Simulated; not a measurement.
# LiF (Fm-3m): V_F, q = 0

Wanted: the geometry of V_F at charge 0 in LiF (Fm-3m), and the states that it brings. We take a cell of 54 host atoms with 1 F taken out.

Main program and level: unnamed code; plane-wave PAW DFT, PBEsol and HSE06; relaxation and single points of a defect supercell.

**1. Set-up**

The cell holds 53 atoms: 27 Li and 26 F. Cell: a = 8.499 Å, b = 8.499 Å, c = 8.499 Å, α = 60.0°, β = 60.0°, γ = 60.0°. It derives from LiF (space group Fm-3m). Nearest the centre at fractional (0.500, 0.500, 0.500): Li28 at 2.00 Å, Li32 at 2.00 Å, Li44 at 2.00 Å, Li34 at 2.00 Å, Li50 at 2.00 Å, Li46 at 2.00 Å, F12 at 2.83 Å, F16 at 2.83 Å.

Coordinates:

```xyz
53
Lattice="0.0000 6.0099 6.0099 6.0099 0.0000 6.0099 6.0099 6.0099 0.0000" Properties=species:S:1:pos:R:3 pbc="T T T"
Li    0.0000    0.0000    0.0000
F     2.0033    2.0033    2.0033
Li    2.0033    2.0033    0.0000
F     4.0066    4.0066    2.0033
Li    4.0066    4.0066    0.0000
F     6.0099    6.0099    2.0033
Li    2.0033    0.0000    2.0033
F     4.0066    2.0033    4.0066
Li    4.0066    2.0033    2.0033
F     6.0099    4.0066    4.0066
Li    6.0099    4.0066    2.0033
F     8.0132    6.0099    4.0066
Li    4.0066    0.0000    4.0066
F     6.0099    2.0033    6.0099
Li    6.0099    2.0033    4.0066
F     8.0132    4.0066    6.0099
Li    8.0132    4.0066    4.0066
F    10.0165    6.0099    6.0099
Li    0.0000    2.0033    2.0033
F     2.0033    4.0066    4.0066
Li    2.0033    4.0066    2.0033
F     4.0066    6.0099    4.0066
Li    4.0066    6.0099    2.0033
F     6.0099    8.0132    4.0066
Li    2.0033    2.0033    4.0066
F     4.0066    4.0066    6.0099
Li    4.0066    4.0066    4.0066
Li    6.0099    6.0099    4.0066
F     8.0132    8.0132    6.0099
Li    4.0066    2.0033    6.0099
F     6.0099    4.0066    8.0132
Li    6.0099    4.0066    6.0099
F     8.0132    6.0099    8.0132
Li    8.0132    6.0099    6.0099
F    10.0165    8.0132    8.0132
Li    0.0000    4.0066    4.0066
F     2.0033    6.0099    6.0099
Li    2.0033    6.0099    4.0066
F     4.0066    8.0132    6.0099
Li    4.0066    8.0132    4.0066
F     6.0099   10.0165    6.0099
Li    2.0033    4.0066    6.0099
F     4.0066    6.0099    8.0132
Li    4.0066    6.0099    6.0099
F     6.0099    8.0132    8.0132
Li    6.0099    8.0132    6.0099
F     8.0132   10.0165    8.0132
Li    4.0066    4.0066    8.0132
F     6.0099    6.0099   10.0165
Li    6.0099    6.0099    8.0132
F     8.0132    8.0132   10.0165
Li    8.0132    8.0132    8.0132
F    10.0165   10.0165   10.0165
```

Known beforehand: the electronic dielectric constant, 2.09, and the static one, 9.46, from a response run on this crystal (DFPT, PBEsol) at that run's own cell.

The cell's shortest repeat is 8.5 Å.

The run is spin-polarised, with the moment locked to 1 μB.

**2. Relaxation, PBEsol**

Each atom starts 0.05 Å or so off its site in a random direction: a symmetric start keeps its symmetry, and would miss off-centre moves and Jahn–Teller distortions. Forces are taken at one point at (¼, ¼, ¼). The electron count is odd, so at least one spin is unpaired; this run locks the moment at 1 μB.

File q0_M1.relax/input.yaml:

```yaml
crystal:
  lattice:
    - [0.0, 2.00329385, 2.00329385]
    - [2.00329385, 0.0, 2.00329385]
    - [2.00329385, 2.00329385, 0.0]
  atoms:
    - { symbol: Li, position: [0.0, 0.0, 0.0] }
    - { symbol: F, position: [0.5, 0.5, 0.5] }
  supercell: [3, 3, 3]
  defects: [{ vacancy: 27 }]
basis:
  ecutwfc: 420
  xc_grid: 2
hamiltonian:
  xc: pbesol
  pseudopotentials: { kind: paw, paw: { folder: soft_1 }, xc_functional: pbe }
kpoints:
  mp_grid: { grid: [1, 1, 1], shift: [0.25, 0.25, 0.25] }
magnetization:
  spin_polarized: true
  initial_magnetization: 1
  spin_locking: { lock_magnetization: hard }
scf:
  occupations: { method: fixed }
  max_iter: 60
output:
  forces: true
  charged_corrections:
    epsilon: 2.09
    static_epsilon: 9.46
    defect_position: [0.5, 0.5, 0.5]
relax:
  f_tol: 0.02
  max_steps: 60
  random_displacement: { amplitude: 0.05, seed: 1403 }
checkpoint:
  write: "../q0_M1.relax.run"
  compress: false
  write_wavefunctions: true
  write_every: 100000
```

Run with:

```console
dft run input.yaml --threads 8 --pin off --max-ram 18841MiB --backend cpu --events-out ev --progress --plain --runs-dir out
```

Numbers of over 12 decimals in the logs are rounded to 6 here.

The program printed:

```text
[... repeated set-up lines and file paths are left out, and long positions are rounded to six places ...]
Engine: dft, aarch64-unknown-linux-gnu
Pseudopotentials: kind: paw
Pseudopotential: Li, paw, valence charge 3, recommended cutoff 420 eV (normal), soft_1/Li.paw
Pseudopotential: F, paw, valence charge 7, recommended cutoff 420 eV (normal), soft_1/F.paw
Functional definition: PBEsol
  exchange = pbesol_x
  correlation = pbesol_c
Crystal: 53 atoms, lattice volume = 434.138 Å³
Basis set: ecut = 420 eV, 8441 PW (Γ), exchange–correlation on 120×120×120 points (8 copies of the dense FFT grid, shifted against one another)
Bands: 185, of which v1, the nominal top of the filled ones, is band 132 counted from 1 (131 counted from 0)
Symmetry: 1 space group operations
k-points: 1
Non-local potential: Li, projectors of the file, l = 0: 3, l = 1: 2, l = 2: 1
Non-local potential: F, projectors of the file, l = 0: 2, l = 1: 2, l = 2: 1
PAW form: soft (Blöchl's): semilocal exchange-correlation on the pseudo side does not see the compensation charge
PAW frozen core: F, regenerated for the run's functional, and the local potential with it (the file was generated under x = pbe(κ = 0.804, μ = 0.219515), c = pbe(β = 0.066725))
PAW one-centre angular grid: Li, 110 points (default); XC on 64 Gauss nodes
PAW one-centre angular grid: F, 110 points (default); XC on 64 Gauss nodes
Initial density: superposition of atomic densities (chi_scale 0.1, normalization cell, long waves kept (reshape's long-wave potential 0.28 eV rms))
Starting moments: Σ|m| = 1 μB on 53 of 53 sites
Initial wavefunctions: pseudopotential atomic-orbital guess
Functional: x = pbesol(κ = 0.804, μ = 0.123457), c = pbesol(β = 0.046)
SCF iter   1: F=—  HF=-26370.097101 eV  |F-HF|=—  |Δ(HF+E_count)|=         —  Δρ=3.41e-2 (↑3.21e-2 ↓3.41e-2)  dr2=1.14e1  dr2_m=1.01e-1  M=1.000 μB ∫|m|=1.025 μB  β_m=0.30  ethr=3.10e-3  ⟨swp⟩=4.0  Hψ=1181  notcnv=0  defer=90
preconditioner: auto → Resta (q_TF=auto, 2.510 Å⁻¹)  ε∞=2.8  [insulator: Δε(μ)=3.832 eV  Ē_g=19.431 eV  n_scr=112 (ndim 8)  ℏωp=25.8 eV  f_vac=0.000  ε∞_Penn≈2.8]
spin=Collinear: Resta preconditioning applied to the charge; magnetization (m = ρ↑ − ρ↓) channel mixes plain (no charge-response kernel on spin).
SCF iter   2: F=—  HF=-26370.392688 eV  |F-HF|=—  |Δ(HF+E_count)|=   2.96e-1  Δρ=2.26e-2 (↑2.06e-2 ↓2.26e-2)  dr2=4.77e0  dr2_m=5.42e-2  M=1.000 μB ∫|m|=1.035 μB  β_m=0.53  ethr=3.10e-3  ⟨swp⟩=2.0  Hψ=392  notcnv=0  defer=101
SCF iter   3: F=—  HF=-26371.848512 eV  |F-HF|=—  |Δ(HF+E_count)|=    1.46e0  Δρ=7.02e-3 (↑6.67e-3 ↓7.02e-3)  dr2=5.70e-1  dr2_m=3.76e-3  M=1.000 μB ∫|m|=1.031 μB  β_m=0.61  ethr=1.81e-3  ⟨swp⟩=3.0  Hψ=420  notcnv=0  defer=100
SCF iter   4: F=—  HF=-26371.911021 eV  |F-HF|=—  |Δ(HF+E_count)|=   6.25e-2  Δρ=1.21e-3 (↑1.10e-3 ↓1.21e-3)  dr2=1.20e-2  dr2_m=2.95e-4  M=1.000 μB ∫|m|=1.017 μB  β_m=0.80  ethr=2.17e-4  ⟨swp⟩=3.0  Hψ=589  notcnv=0  defer=103
SCF iter   5: F=—  HF=-26371.941979 eV  |F-HF|=—  |Δ(HF+E_count)|=   3.10e-2  Δρ=3.69e-4 (↑3.69e-4 ↓3.64e-4)  dr2=1.30e-3  dr2_m=4.41e-6  M=1.000 μB ∫|m|=1.014 μB  β_m=0.72  ethr=4.56e-6  ⟨swp⟩=3.0  Hψ=486  notcnv=0  defer=103
SCF iter   6: F=—  HF=-26371.941989 eV  |F-HF|=—  |Δ(HF+E_count)|=   9.77e-6  Δρ=1.04e-4 (↑1.04e-4 ↓1.04e-4)  dr2=1.14e-4  dr2_m=1.09e-6  M=1.000 μB ∫|m|=1.014 μB  β_m=0.70  ethr=4.94e-7  ⟨swp⟩=2.5  Hψ=513  notcnv=0  defer=103
SCF iter   7: F=—  HF=-26371.941981 eV  |F-HF|=—  |Δ(HF+E_count)|=   8.30e-6  Δρ=2.26e-5 (↑2.26e-5 ↓2.03e-5)  dr2=7.50e-6  dr2_m=1.22e-7  M=1.000 μB ∫|m|=1.014 μB  β_m=0.84  ethr=3.80e-9  ⟨swp⟩=2.0  Hψ=1129  notcnv=0
SCF iter   8: F=-26371.941985 eV  HF=-26371.941985 eV  |F-HF|=3.58e-7  |Δ(HF+E_count)|=   4.36e-6  Δρ=7.52e-6 (↑7.52e-6 ↓7.42e-6)  dr2=7.36e-7  dr2_m=1.87e-9  M=1.000 μB ∫|m|=1.014 μB  ethr=2.85e-9  ⟨swp⟩=3.0  Hψ=679  notcnv=0
SCF 1 converged in 8 iterations: F = -26371.941985 eV  dr2 = 7.36e-7
  greatest PAW one-centre occupation: 1.000 electrons in one spin orbital (limit 2), on the Li atom at site 51 (counted from 0), in its partial waves of l = 0
relax step   1: F+E_penalty+E_count = -26371.94198461 eV  Δ(F+E_penalty+E_count) = +0.000e0 eV  max|allowed force component| = 4.225e-1 eV/Å  Δτ_max = 0.0000 Å  (8 SCF iters, dr2 threshold 1.00e-5 eV, accepted)
[... the SCF cycles and remarks between the steps are left out from here to the last step ...]
relax step   2: F+E_penalty+E_count = -26372.13555234 eV  Δ(F+E_penalty+E_count) = -1.936e-1 eV  max|allowed force component| = 2.661e-1 eV/Å  Δτ_max = 0.0383 Å  (6 SCF iters, dr2 threshold 1.12e-5 eV, accepted)
relax step   3: F+E_penalty+E_count = -26372.29924107 eV  Δ(F+E_penalty+E_count) = -1.637e-1 eV  max|allowed force component| = 1.274e-2 eV/Å  Δτ_max = 0.0632 Å  (6 SCF iters, dr2 threshold 4.43e-6 eV, accepted)
iter 1 solved again at ethr=3.37e-10 eV; its pass at ethr=3.10e-3 eV (dr2=8.87e-7 eV) is discarded
SCF iter   1: F=—  HF=-26372.299241 eV  |F-HF|=—  |Δ(HF+E_count)|=         —  Δρ=9.14e-6 (↑9.14e-6 ↓9.09e-6)  dr2=8.87e-7  dr2_m=1.52e-9  M=1.000 μB ∫|m|=1.013 μB  β_m=0.30  ethr=3.37e-10  ⟨swp⟩=1.0  Hψ=895  notcnv=0  defer=89
SCF iter   2: F=—  HF=-26372.299241 eV  |F-HF|=—  |Δ(HF+E_count)|=   8.37e-8  Δρ=4.20e-6 (↑4.20e-6 ↓4.20e-6)  dr2=2.46e-7  dr2_m=9.34e-10  M=1.000 μB ∫|m|=1.013 μB  β_m=0.42  ethr=3.37e-10  ⟨swp⟩=2.0  Hψ=405  notcnv=0  defer=89
iter 3 did not close the SCF: its close was put off for a magnetic moment that had not settled (scf_convergence_deferred on its scf_iter line)
SCF iter   3: F=-26372.299241 eV  HF=-26372.299241 eV  |F-HF|=2.61e-8  |Δ(HF+E_count)|=   6.43e-8  Δρ=1.84e-6 (↑1.81e-6 ↓1.84e-6)  dr2=6.16e-8  dr2_m=2.97e-10  M=1.000 μB ∫|m|=1.013 μB  β_m=0.71  ethr=3.80e-11  ⟨swp⟩=3.0  Hψ=798  notcnv=0
SCF iter   4: F=-26372.299241 eV  HF=-26372.299241 eV  |F-HF|=8.08e-10  |Δ(HF+E_count)|=   3.48e-8  Δρ=3.43e-7 (↑3.43e-7 ↓3.41e-7)  dr2=1.22e-9  dr2_m=3.00e-12  M=1.000 μB ∫|m|=1.013 μB  ethr=2.34e-11  ⟨swp⟩=1.0  Hψ=813  notcnv=0
SCF 4 converged in 4 iterations: F = -26372.299241 eV  dr2 = 1.22e-9
relax step   4: F+E_penalty+E_count = -26372.29924145 eV  Δ(F+E_penalty+E_count) = -3.868e-7 eV  max|allowed force component| = 1.268e-2 eV/Å  Δτ_max = 0.0000 Å  (4 SCF iters, accepted)
NSCF: frozen V_eff on 1 k-points
the band table was solved once a step of the walk had ended and its energy, with any forces and stress, was formed, with the checks that follow a solve (1800 applications of the Hamiltonian). They found nothing against the state; [...]
SCF converged after 4 iterations
Magnetization: 1.0000 μB (132.0000 up, 131.0000 down)
Absolute magnetization: 1.0131 μB (∫|ρ↑−ρ↓|, with the PAW one-centre terms)
Spin contamination: 0.0009 ħ² per cell (⟨S²⟩ above its minimum at these occupations)
Per-site moments (μB) at R_I (Å): [(3.2748582942492365e-5, 0.824814), (3.176139487850995e-5, 0.825618), (0.000622478, 0.822921), [... 50 left out ...]
Free energy (F): -26372.299241 eV
Harris-Foulkes:  -26372.299241 eV  (|F-HF|=8.08e-10)
Internal energy: -26372.299241 eV  (E = F + TS)
E sigma→0 (E₀):  -26372.299241 eV
Fermi energy:    6.716992 (↑ 6.716992, ↓ 0.773529) eV
--- Per-component energies (eV) ---
  E_band       = -3145.770505
  E_kinetic    = 5625.908671
  E_local      = -17517.519478  (includes V_loc(G=0)·N_el)
  E_nonlocal   = 1752.566274
  E_hartree    = 6114.541454
  E_xc         = -2241.181850
  E_vxc        = -2895.396179  (∫ρ·V_xc dr)
  E_paw        = -5766.367923  (= ΣΔE_a)
  E_vpaw       = -2340.436733  (= ΣTr[D̂ρ^β])
  E_aug_tail   = 0.025809  (compensation charges beyond the density's cutoff)
  E_ewald      = -14341.375708
  E_core_change = 1.103509  (= ΣΔE_core)
  E_smearing   = -0.000000  (= −TS)
  E_closure    = -0.000000  (closes the sum)
  Σ components = -26372.299241   (vs F -26372.299241, Δ=0.00e0)
--- Forces (eV/Å), atoms counted from 1 ---
  atom   1  Li    -0.00369632    -0.00082627    -0.00201046
  atom   2  F     -0.00526252    -0.00346106     0.00528195
  [... 7 atoms left out ...]
  atom  10  F     -0.00354282    -0.00016454    -0.00491072
  [... 1 atom left out ...]
  atom  12  F      0.00677824    -0.00038404    -0.00442505
  [... 11 atoms left out ...]
  atom  24  F      0.00198212     0.00284299    -0.00216538
  [... 3 atoms left out ...]
  atom  28  Li     0.00064097    -0.00604912    -0.00812556
  [... 2 atoms left out ...]
  atom  31  F     -0.00060688    -0.00051731    -0.00286979
  atom  32  Li     0.00112568    -0.00344742     0.00096076
  [... 1 atom left out ...]
  atom  34  Li     0.00549524     0.00279899     0.00026087
  [... 9 atoms left out ...]
  atom  44  Li    -0.01268463    -0.00361415     0.00042337
  [... 1 atom left out ...]
  atom  46  Li     0.00632035     0.00947972     0.00320879
  [... 3 atoms left out ...]
  atom  50  Li     0.01019022    -0.00010363     0.00919927
  [... 3 atoms left out ...]
  max |Σ_I F_I| component: 8.82e-6 eV/Å
--- Band table (eV) ---
  k-point 0 ↑: bands = ["-39.3616", "-39.3319", "-39.3245", "-39.3194", [... 177 left out ...] "18.2213", "18.2222", "18.5551", "18.6902"]
  k-point 0 ↓: bands = ["-39.3591", "-39.3293", "-39.3233", "-39.3177", [... 177 left out ...] "18.3361", "18.3369", "18.6989", "18.8499"]
--- Relaxed structure (4 steps of the walk, 4 accepted, 0 SCFs on fresh bases) ---
  F+E_penalty+E_count = -26372.29924145 eV   max|allowed force component| = 1.268e-2 eV/Å
  atoms:
    - { symbol: Li, position: [0.000187, 6.51069274782988e-5, -0.000175] }
    - { symbol: F, position: [0.166760, 0.166382, 0.166420] }
    [... 7 atoms left out ...]
    - { symbol: F, position: [0.166058, 0.499937, 0.499576] }
    [... 1 atom left out ...]
    - { symbol: F, position: [0.166205, 0.499783, 0.833847] }
    [... 11 atoms left out ...]
    - { symbol: F, position: [0.500346, 0.165554, 0.833946] }
    [... 3 atoms left out ...]
    - { symbol: Li, position: [0.330109, 0.329401, 0.669966] }
    [... 2 atoms left out ...]
    - { symbol: F, position: [0.500409, 0.834340, 0.165145] }
    - { symbol: Li, position: [0.329726, 0.670229, 0.329205] }
    [... 1 atom left out ...]
    - { symbol: Li, position: [0.329924, 0.670330, 0.669935] }
    [... 9 atoms left out ...]
    - { symbol: Li, position: [0.670349, 0.329617, 0.329538] }
    [... 1 atom left out ...]
    - { symbol: Li, position: [0.670696, 0.329537, 0.669896] }
    [... 3 atoms left out ...]
    - { symbol: Li, position: [0.671075, 0.669878, 0.329077] }
    [... 3 atoms left out ...]
```

Run time: 12 s. Hardware: 8 threads of Arm Neoverse V2, shared host; peak memory 1.2 GiB; 87 s of CPU time.

The steps of the relaxation:

```tsv
step	energy less that of the first step (eV)	largest force component (eV/Å)
1	0.0000	0.4225
2	-0.1936	0.2661
3	-0.3573	0.0127
4	-0.3573	0.0127
```

The atoms that moved most (Å, from the sites as typed, ahead of the random displacement, the mean shift of all atoms taken out):

```tsv
atom	dx	dy	dz	length
Li32	-0.001	-0.046	-0.001	0.046
Li50	-0.004	0.001	0.045	0.045
Li34	0.044	-0.001	0.000	0.044
Li28	-0.001	0.001	-0.044	0.044
Li46	-0.001	0.044	0.000	0.044
Li44	-0.042	0.000	-0.001	0.042
F45	0.001	0.008	0.008	0.011
F22	-0.007	0.001	-0.008	0.010
```

The largest force component ends at 0.0127 eV/Å, within the tolerance of 0.02 eV/Å. The energy fell by 0.36 eV, counted from the randomly displaced start.

Neighbours of the ideal centre at the end:

```tsv
atom	distance (Å)
Li34	2.045
Li28	2.046
Li46	2.047
Li44	2.048
Li50	2.049
Li32	2.050
F12	2.837
F33	2.839
F29	2.840
F10	2.840
F24	2.840
F16	2.841
F39	2.842
F26	2.843
F31	2.844
F22	2.845
```

(Continued in part 2 of 3.)

[Logs are printed without paths, hosts, clocks, repeated set-up lines and the standing remarks that a program may print on its own settings, such as how far it seeks lower states.]

[Hosts, paths, dates, database ids (printed as entryN), source tags and the programs' standing remarks are cut or masked in the printed files.]

[A defect's name tells the site on which it was built; relaxed atoms can leave that site.]

[For some hosts the program warned that the k-mesh of the response run may be too coarse for force constants and the static dielectric constant; such warnings are not shown here.]
